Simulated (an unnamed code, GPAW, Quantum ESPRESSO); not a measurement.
# Bands by layer and vacuum level of bilayer MgCl2, part 5 of 7

How far below the vacuum do the levels of bilayer MgCl2 lie, and where along the normal do they sit?

unnamed code, Quantum ESPRESSO 7.5 and GPAW 26.7.0; DFT, PBEsol, plane-wave PAW, default files, scalar-relativistic (the session's first sound run).

So far, gap on the k-mesh (eV): 5.04 in steps 3, 4 and 5.

## (8) Quantum ESPRESSO: bands

Level of this step: DFT, PBEsol, plane waves, ultrasoft GBRV pseudopotentials, scalar-relativistic (Quantum ESPRESSO).

The bands are solved at chosen points on the fixed potential, and their plane-wave coefficients give each state's share by layer.

Contents of bands.in:

```
&control
  calculation = 'bands'
  prefix = 'pes'
  outdir = './tmp'
  pseudo_dir = './pp'
  verbosity = 'high'
/
&system
  ibrav = 0
  nat = 6
  ntyp = 2
  ecutwfc = 40.0
  ecutrho = 200.0
  occupations = 'smearing'
  nbnd = 34
  smearing = 'fd'
  degauss = 0.00147
/
&electrons
  conv_thr = 3.6e-08
  mixing_beta = 0.3
  electron_maxstep = 120
  mixing_mode = 'local-TF'
  diago_full_acc = .true.
/
ATOMIC_SPECIES
Cl 35.4500 cl_pbesol_v1.4.uspp.F.UPF
Mg 24.3050 mg_pbesol_v1.4.uspp.F.UPF
CELL_PARAMETERS angstrom
 3.933483000 0.000000000 0.000000000
 0.000000000 3.933483000 0.000000000
 0.000000000 0.000000000 23.326277905
ATOMIC_POSITIONS crystal
Cl 0.000000000 0.500000000 0.660348101
Mg 0.500000000 0.500000000 0.604545383
Cl 0.500000000 0.000000000 0.549298196
Cl -0.000000000 0.500000000 0.450701804
Mg 0.500000000 0.500000000 0.395454617
Cl 0.500000000 0.000000000 0.339651899
K_POINTS crystal
48
 0.50000000 0.50000000 0.00000000 1
 0.47500000 0.47500000 0.00000000 1
 0.45000000 0.45000000 0.00000000 1
 0.42500000 0.42500000 0.00000000 1
 0.40000000 0.40000000 0.00000000 1
 0.37500000 0.37500000 0.00000000 1
 ! [... 40 more points ...]
 0.50000000 0.42857143 0.00000000 1
 0.50000000 0.46428571 0.00000000 1
```

Started as:

```sh
$ OMP_NUM_THREADS=1 mpirun -n 4 pw.x -nk 4 -in bands.in > bands.out
```

The program printed:

```text
[banner, memory and clock lines left out]
Program PWSCF v.7.5 starts

          URL

     Atomic positions and unit cell read from directory:
     ./tmp/pes.save/

     Message from routine setup:
     using ibrav=0 with symmetry is DISCOURAGED, use correct ibrav instead

     G-vector sticks info

     bravais-lattice index     =            0
     lattice parameter (alat)  =       7.4332  a.u.
     unit-cell volume          =    2435.5475 (a.u.)^3
     number of atoms/cell      =            6
     number of atomic types    =            2
     number of electrons       =        48.00
     number of Kohn-Sham states=           34
     kinetic-energy cutoff     =      40.0000  Ry
     charge density cutoff     =     200.0000  Ry
     Exchange-correlation= SLA  PW   PSX  PSC
                           (   1   4  10   8   0   0   0)

     celldm(1)=   7.433206  celldm(2)=   0.000000  celldm(3)=   0.000000
     celldm(4)=   0.000000  celldm(5)=   0.000000  celldm(6)=   0.000000

     crystal axes: (cart. coord. in units of alat)
               a(1) = (   1.000000   0.000000   0.000000 )
               a(2) = (   0.000000   1.000000   0.000000 )
               a(3) = (   0.000000   0.000000   5.930184 )

     reciprocal axes: (cart. coord. in units 2 pi/alat)
               b(1) = (  1.000000  0.000000  0.000000 )
               b(2) = (  0.000000  1.000000  0.000000 )
               b(3) = (  0.000000  0.000000  0.168629 )

     PseudoPot. # 1 for Cl read from file:
     ./pp/cl_pbesol_v1.4.uspp.F.UPF
     Pseudo is Ultrasoft + core correction, Zval =  7.0
     Generated by new atomic code, or converted to UPF format
     Using radial grid of  909 points,  6 beta functions with:
                l(1) =   0
                l(2) =   0
                l(3) =   1
                l(4) =   1
                l(5) =   2
                l(6) =   2
     Q(r) pseudized with  8 coefficients,  rinner =    1.300   1.300   1.300
                                                       1.300   1.300

     PseudoPot. # 2 for Mg read from file:
     ./pp/mg_pbesol_v1.4.uspp.F.UPF
     Pseudo is Ultrasoft, Zval = 10.0
     Generated by new atomic code, or converted to UPF format
     Using radial grid of  821 points,  7 beta functions with:
                l(1) =   0
                l(2) =   0
                l(3) =   0
                l(4) =   1
                l(5) =   1
                l(6) =   2
                l(7) =   2
     Q(r) pseudized with  8 coefficients,  rinner =    1.200   1.200   1.200
                                                       1.200   1.200

     atomic species   valence    mass     pseudopotential
     Cl                7.00    35.45000     Cl( 1.00)
     Mg               10.00    24.30500     Mg( 1.00)

      8 Sym. Ops. (no inversion) found

                                    s                        frac. trans.

      isym =  1     identity

 cryst.   s( 1) = (     1          0          0      )
                  (     0          1          0      )
                  (     0          0          1      )

 cart.    s( 1) = (  1.0000000  0.0000000  0.0000000 )
                  (  0.0000000  1.0000000  0.0000000 )
                  (  0.0000000  0.0000000  1.0000000 )

      isym =  2     180 deg rotation - cart. axis [0,0,1]

 cryst.   s( 2) = (    -1          0          0      )
                  (     0         -1          0      )
                  (     0          0          1      )

 cart.    s( 2) = ( -1.0000000  0.0000000  0.0000000 )
                  (  0.0000000 -1.0000000  0.0000000 )
                  (  0.0000000  0.0000000  1.0000000 )

      isym =  3     180 deg rotation - cart. axis [1,1,0]

 cryst.   s( 3) = (     0          1          0      )
                  (     1          0          0      )
                  (     0          0         -1      )

 cart.    s( 3) = (  0.0000000  1.0000000  0.0000000 )
                  (  1.0000000  0.0000000  0.0000000 )
                  (  0.0000000  0.0000000 -1.0000000 )

      isym =  4     180 deg rotation - cart. axis [1,-1,0]

 cryst.   s( 4) = (     0         -1          0      )
                  (    -1          0          0      )
                  (     0          0         -1      )

 cart.    s( 4) = (  0.0000000 -1.0000000  0.0000000 )
                  ( -1.0000000  0.0000000  0.0000000 )
                  (  0.0000000  0.0000000 -1.0000000 )

      isym =  5     inv. 180 deg rotation - cart. axis [0,1,0]

 cryst.   s( 5) = (     1          0          0      )
[...]
cart.    s( 5) = (  1.0000000  0.0000000  0.0000000 )
[...]
isym =  6     inv. 180 deg rotation - cart. axis [1,0,0]

 cryst.   s( 6) = (    -1          0          0      )
[...]
cart.    s( 6) = ( -1.0000000  0.0000000  0.0000000 )
[...]
isym =  7     inv.  90 deg rotation - cart. axis [0,0,-1]

 cryst.   s( 7) = (     0          1          0      )
                  (    -1          0          0      )
                  (     0          0         -1      )

 cart.    s( 7) = (  0.0000000 -1.0000000  0.0000000 )
                  (  1.0000000  0.0000000  0.0000000 )
                  (  0.0000000  0.0000000 -1.0000000 )

      isym =  8     inv.  90 deg rotation - cart. axis [0,0,1]

 cryst.   s( 8) = (     0         -1          0      )
                  (     1          0          0      )
                  (     0          0         -1      )

 cart.    s( 8) = (  0.0000000  1.0000000  0.0000000 )
                  ( -1.0000000  0.0000000  0.0000000 )
                  (  0.0000000  0.0000000 -1.0000000 )

   Cartesian axes

     site n.     atom                  positions (alat units)
         1        Cl     tau(   1) = (   0.0000000   0.5000000   3.9159857  )
         2        Mg     tau(   2) = (   0.5000000   0.5000000   3.5850654  )
         3        Cl     tau(   3) = (   0.5000000   0.0000000   3.2574394  )
         4        Cl     tau(   4) = (   0.0000000   0.5000000   2.6727446  )
         5        Mg     tau(   5) = (   0.5000000   0.5000000   2.3451186  )
         6        Cl     tau(   6) = (   0.5000000   0.0000000   2.0141983  )

   Crystallographic axes

     site n.     atom                  positions (cryst. coord.)
         1        Cl     tau(   1) = (  0.0000000  0.5000000  0.6603481  )
         2        Mg     tau(   2) = (  0.5000000  0.5000000  0.6045454  )
         3        Cl     tau(   3) = (  0.5000000  0.0000000  0.5492982  )
         4        Cl     tau(   4) = (  0.0000000  0.5000000  0.4507018  )
         5        Mg     tau(   5) = (  0.5000000  0.5000000  0.3954546  )
         6        Cl     tau(   6) = (  0.5000000  0.0000000  0.3396519  )

[...]
k(    3) = (   0.4500000   0.4500000   0.0000000), wk =   0.0416667
        k(    4) = (   0.4250000   0.4250000   0.0000000), wk =   0.0416667
        k(    5) = (   0.4000000   0.4000000   0.0000000), wk =   0.0416667
        k(    6) = (   0.3750000   0.3750000   0.0000000), wk =   0.0416667
        k(    7) = (   0.3500000   0.3500000   0.0000000), wk =   0.0416667
        k(    8) = (   0.3250000   0.3250000   0.0000000), wk =   0.0416667
        k(    9) = (   0.3000000   0.3000000   0.0000000), wk =   0.0416667
        k(   10) = (   0.2750000   0.2750000   0.0000000), wk =   0.0416667
        k(   11) = (   0.2500000   0.2500000   0.0000000), wk =   0.0416667
        k(   12) = (   0.2250000   0.2250000   0.0000000), wk =   0.0416667
        k(   13) = (   0.2000000   0.2000000   0.0000000), wk =   0.0416667
        k(   14) = (   0.1750000   0.1750000   0.0000000), wk =   0.0416667
        k(   15) = (   0.1500000   0.1500000   0.0000000), wk =   0.0416667
        k(   16) = (   0.1250000   0.1250000   0.0000000), wk =   0.0416667
[...]
cryst. coord.
[...]
k(   41) = (   0.5000000   0.2142857   0.0000000), wk =   0.0416667
        k(   42) = (   0.5000000   0.2500000   0.0000000), wk =   0.0416667
        k(   43) = (   0.5000000   0.2857143   0.0000000), wk =   0.0416667
        k(   44) = (   0.5000000   0.3214286   0.0000000), wk =   0.0416667
        k(   45) = (   0.5000000   0.3571429   0.0000000), wk =   0.0416667
        k(   46) = (   0.5000000   0.3928571   0.0000000), wk =   0.0416667
        k(   47) = (   0.5000000   0.4285714   0.0000000), wk =   0.0416667
        k(   48) = (   0.5000000   0.4642857   0.0000000), wk =   0.0416667

     Dense  grid:   116283 G-vectors     FFT dimensions: (  36,  36, 200)

     Smooth grid:    83057 G-vectors     FFT dimensions: (  30,  30, 180)

     The potential is recalculated from file :
     ./tmp/pes.save/charge-density

     negative rho (up, down):  6.125E-02 0.000E+00
     Starting wfcs are   26 randomized atomic wfcs +    8 random wfcs

     Band Structure Calculation
     Davidson diagonalization with overlap

     Computing kpt #:     1  of    12 on this pool

     Computing kpt #:     2  of    12 on this pool

     Computing kpt #:     3  of    12 on this pool

     Computing kpt #:     4  of    12 on this pool

     Computing kpt #:     5  of    12 on this pool

     Computing kpt #:     6  of    12 on this pool

     Computing kpt #:     7  of    12 on this pool

     Computing kpt #:     8  of    12 on this pool

     Computing kpt #:     9  of    12 on this pool

     Computing kpt #:    10  of    12 on this pool

     Computing kpt #:    11  of    12 on this pool

     Computing kpt #:    12  of    12 on this pool

     ethr =  7.50E-11,  avg # of iterations = 65.1

     End of band structure calculation

          k = 0.5000 0.5000 0.0000 ( 10372 PWs)   bands (ev):

   -77.3469 -77.3469 -44.3281 -44.3281 -44.3048 -44.3048 -44.3021 -44.3021
   -16.9501 -16.9501 -16.8701 -16.8701  -7.4531  -7.0833  -6.3013  -5.8995
    -5.8887  -5.5023  -5.4117  -5.4117  -5.1888  -5.1888  -4.9343  -4.4912
     2.3891   2.3891   3.2104   3.2104   3.8442   4.4132   5.1229   5.6247
     6.3491   7.0253

          k = 0.4750 0.4750 0.0000 ( 10368 PWs)   bands (ev):

   -77.3469 -77.3469 -44.3282 -44.3281 -44.3048 -44.3048 -44.3020 -44.3020
   -16.9529 -16.9504 -16.8716 -16.8714  -7.4452  -7.0795  -6.3034  -5.8956
    -5.8912  -5.5361  -5.4153  -5.3687  -5.1913  -5.1874  -4.9214  -4.4897
     2.4024   2.4090   3.2184   3.2219   3.8601   4.4089   5.1346   5.6194
     6.3044   6.9618

          k = 0.4500 0.4500 0.0000 ( 10386 PWs)   bands (ev):

   -77.3469 -77.3469 -44.3282 -44.3281 -44.3047 -44.3047 -44.3020 -44.3020
   -16.9614 -16.9514 -16.8760 -16.8752  -7.4214  -7.0682  -6.3095  -5.8990
    -5.8837  -5.5841  -5.4252  -5.2935  -5.1969  -5.1829  -4.8860  -4.4855
     2.4415   2.4681   3.2436   3.2559   3.9055   4.3954   5.1688   5.6053
     6.1737   6.7746

          k = 0.4250 0.4250 0.0000 ( 10366 PWs)   bands (ev):

   -77.3469 -77.3469 -44.3282 -44.3282 -44.3047 -44.3047 -44.3019 -44.3019
   -16.9760 -16.9541 -16.8822 -16.8808  -7.3822  -7.0493  -6.3190  -5.9118
    -5.8635  -5.6222  -5.4395  -5.2152  -5.2015  -5.1697  -4.8351  -4.4792
     2.5035   2.5637   3.2892   3.3110   3.9749   4.3705   5.2220   5.5866
     5.9722   6.5034

          k = 0.4000 0.4000 0.0000 ( 10376 PWs)   bands (ev):

[...]
5.7314   6.2054

          k = 0.3750 0.3750 0.0000 ( 10382 PWs)   bands (ev):

[...]
5.5450   5.9232

          k = 0.3500 0.3500 0.0000 ( 10402 PWs)   bands (ev):

[...]
5.5224   5.7170

          k = 0.3250 0.3250 0.0000 ( 10406 PWs)   bands (ev):

[...]
5.4486   5.6350

          k = 0.3000 0.3000 0.0000 ( 10414 PWs)   bands (ev):

[...]
5.2163   5.6753

          k = 0.2750 0.2750 0.0000 ( 10419 PWs)   bands (ev):

[...]
5.0795   5.5722

          k = 0.2500 0.2500 0.0000 ( 10437 PWs)   bands (ev):

[...]
5.0549   5.4093

          k = 0.2250 0.2250 0.0000 ( 10405 PWs)   bands (ev):

[...]
5.0728   5.2757

          k = 0.2000 0.2000 0.0000 ( 10425 PWs)   bands (ev):

[...]
5.1020   5.1960

          k = 0.1750 0.1750 0.0000 ( 10447 PWs)   bands (ev):

[...]
5.1086   5.2828

          k = 0.1500 0.1500 0.0000 ( 10453 PWs)   bands (ev):

[...]
k = 0.1250 0.1250 0.0000 ( 10459 PWs)   bands (ev):

[...]
k = 0.5000 0.2143 0.0000 ( 10376 PWs)   bands (ev):

[...]
5.6266   5.6310

          k = 0.5000 0.2500 0.0000 ( 10372 PWs)   bands (ev):

[...]
5.5802   5.6597

          k = 0.5000 0.2857 0.0000 ( 10368 PWs)   bands (ev):

[...]
5.5367   5.7120

          k = 0.5000 0.3214 0.0000 ( 10370 PWs)   bands (ev):

[...]
5.7586   5.8979

          k = 0.5000 0.3571 0.0000 ( 10348 PWs)   bands (ev):

[...]
5.8890   6.2316

          k = 0.5000 0.3929 0.0000 ( 10350 PWs)   bands (ev):

[...]
6.0391   6.5412

          k = 0.5000 0.4286 0.0000 ( 10374 PWs)   bands (ev):

   -77.3469 -77.3469 -44.3282 -44.3281 -44.3048 -44.3047 -44.3021 -44.3020
   -16.9578 -16.9546 -16.8775 -16.8745  -7.4216  -7.0700  -6.3059  -5.8973
    -5.8861  -5.6067  -5.3727  -5.3211  -5.1953  -5.1867  -4.8855  -4.4850
     2.4521   2.4613   3.2381   3.2624   3.9076   4.3911   5.1697   5.5999
     6.1896   6.7919

          k = 0.5000 0.4643 0.0000 ( 10366 PWs)   bands (ev):

   -77.3469 -77.3469 -44.3282 -44.3281 -44.3048 -44.3048 -44.3021 -44.3020
   -16.9520 -16.9512 -16.8720 -16.8712  -7.4450  -7.0796  -6.3032  -5.8957
    -5.8912  -5.5402  -5.4014  -5.3783  -5.1906  -5.1883  -4.9211  -4.4896
     2.4049   2.4073   3.2172   3.2234   3.8605   4.4086   5.1348   5.6190
     6.3050   6.9629

     XML data file, pseudopotentials, collected wavefunctions

```

A(k,E), total over k along the path and E. Zero: valence-band maximum.

Values in eV⁻¹, 12 rows by 16 columns, each cell a mean:
```
0.7 0.1 0.0 0.3 1.3 1.6 2.1 1.8 1.5 1.5 0.8 0.6 0.1 0.0 0.1 0.7
0.0 0.0 0.0 0.0 0.1 0.7 0.9 0.9 0.3 0.1 0.0 0.0 0.0 0.0 0.0 0.0
0.0 0.0 0.0 0.0 0.0 0.0 0.1 0.1 0.0 0.0 0.0 0.0 0.0 0.0 0.0 0.0
0.0 0.0 0.0 0.0 0.0 0.0 0.0 0.0 0.0 0.0 0.0 0.0 0.0 0.0 0.0 0.0
0.1 0.1 0.1 0.1 0.1 0.1 0.1 0.1 0.1 0.1 0.1 0.1 0.1 0.1 0.1 0.1
0.3 0.4 0.5 0.7 0.9 1.2 1.5 1.4 1.3 1.3 1.3 1.2 0.9 0.5 0.4 0.3
4.7 4.5 4.4 4.5 4.5 4.3 4.1 4.2 4.3 4.4 4.5 4.5 4.4 4.6 4.7 4.7
3.5 3.6 3.7 3.8 4.4 4.5 4.5 4.5 4.2 3.3 2.8 2.8 3.2 3.4 3.5 3.5
1.7 1.7 1.7 1.3 0.4 0.2 0.2 0.2 0.6 1.4 1.7 1.7 1.7 1.7 1.7 1.7
0.1 0.1 0.1 0.1 0.1 0.1 0.1 0.1 0.1 0.1 0.1 0.1 0.1 0.1 0.1 0.1
0.0 0.0 0.0 0.0 0.0 0.0 0.0 0.0 0.0 0.0 0.0 0.0 0.0 0.0 0.0 0.0
0.0 0.0 0.0 0.0 0.0 0.0 0.0 0.0 0.0 0.0 0.0 0.0 0.0 0.0 0.0 0.0
```
Columns: k along the path (Å⁻¹) from 0 to 2.73; rows upwards: E (eV) from -6.75 to 6.64.

Peaks of A(k,E) at the labelled points: for each region the eleven nearest the zero at most, each over 6 % of that point's highest, and the highest may be left out; weight and spread sum the levels within three half widths or 0.3 eV, so near peaks share levels. Peaks of the spectral function, the first 40 of 76 rows:

```csv
point,weight on,E (eV),A (1/eV),weight near the peak,rms spread of levels (eV)
M,total,-3.13,3.496,1,0
M,total,-2.77,3.548,1,0
M,total,-1.97,3.816,1,0
M,total,-1.57,7.197,2,0.005
M,total,-1.11,9.678,5,0.128
M,total,-0.87,8.397,5,0.177
M,total,-0.63,4.686,3,0.12
M,total,-0.17,3.622,1,0
M,top,-3.13,0.766,0.207,0
M,top,-2.77,1.218,0.355,0
M,top,-1.97,1.305,0.36,0
M,top,-1.57,1.59,0.413,0.005
M,top,-1.11,2.648,1.697,0.136
M,top,-0.87,3.406,1.699,0.164
M,top,-0.63,1.744,1.272,0.116
M,top,-0.17,0.796,0.201,0
M,middle,-3.13,1.965,0.586,0
M,middle,-2.77,1.112,0.29,0
M,middle,-1.97,1.207,0.279,0
M,middle,-1.57,4.018,1.173,0.005
M,middle,-1.09,4.426,1.605,0.087
M,middle,-0.63,1.198,0.456,0.127
M,middle,-0.17,2.031,0.598,0
Γ,total,-2.01,3.892,2,0.148
Γ,total,-1.71,4.69,3,0.13
Γ,total,-1.43,8.899,5,0.16
Γ,total,-1.29,8.778,4,0.081
Γ,total,-0.93,4.193,1,0
Γ,total,-0.11,9.819,5,0.124
Γ,total,5.05,3.267,1,0
Γ,total,5.81,3.34,1,0
Γ,total,6.45,4.021,2,0.093
Γ,total,6.61,3.988,2,0.093
Γ,top,-2.01,1.076,0.637,0.146
Γ,top,-1.71,1.525,0.617,0.136
Γ,top,-1.29,3.244,1.137,0.067
Γ,top,-0.93,1.573,0.392,0
Γ,top,-0.33,1.532,0.852,0.102
Γ,top,-0.11,2.759,1.421,0.126
Γ,top,5.05,1.01,0.307,0
```

Levels are drawn here with a half width of 0.1 eV, so heights of A(k,E) don't compare between steps with other widths.

(Continued in part 6 of 7.)

[Logs are printed without paths, hosts, clocks, repeated set-up lines and the standing remarks that a program may print on its own settings, such as how far it seeks lower states.]

[Hosts, paths, dates, database ids (printed as entryN), source tags and the programs' standing remarks are cut or masked in the printed files.]

[Maps of the electrostatic potential energy from the unnamed code leave out the sawtooth potential of an applied field or a dipole correction, so their vacuum need not be flat; work functions include it.]
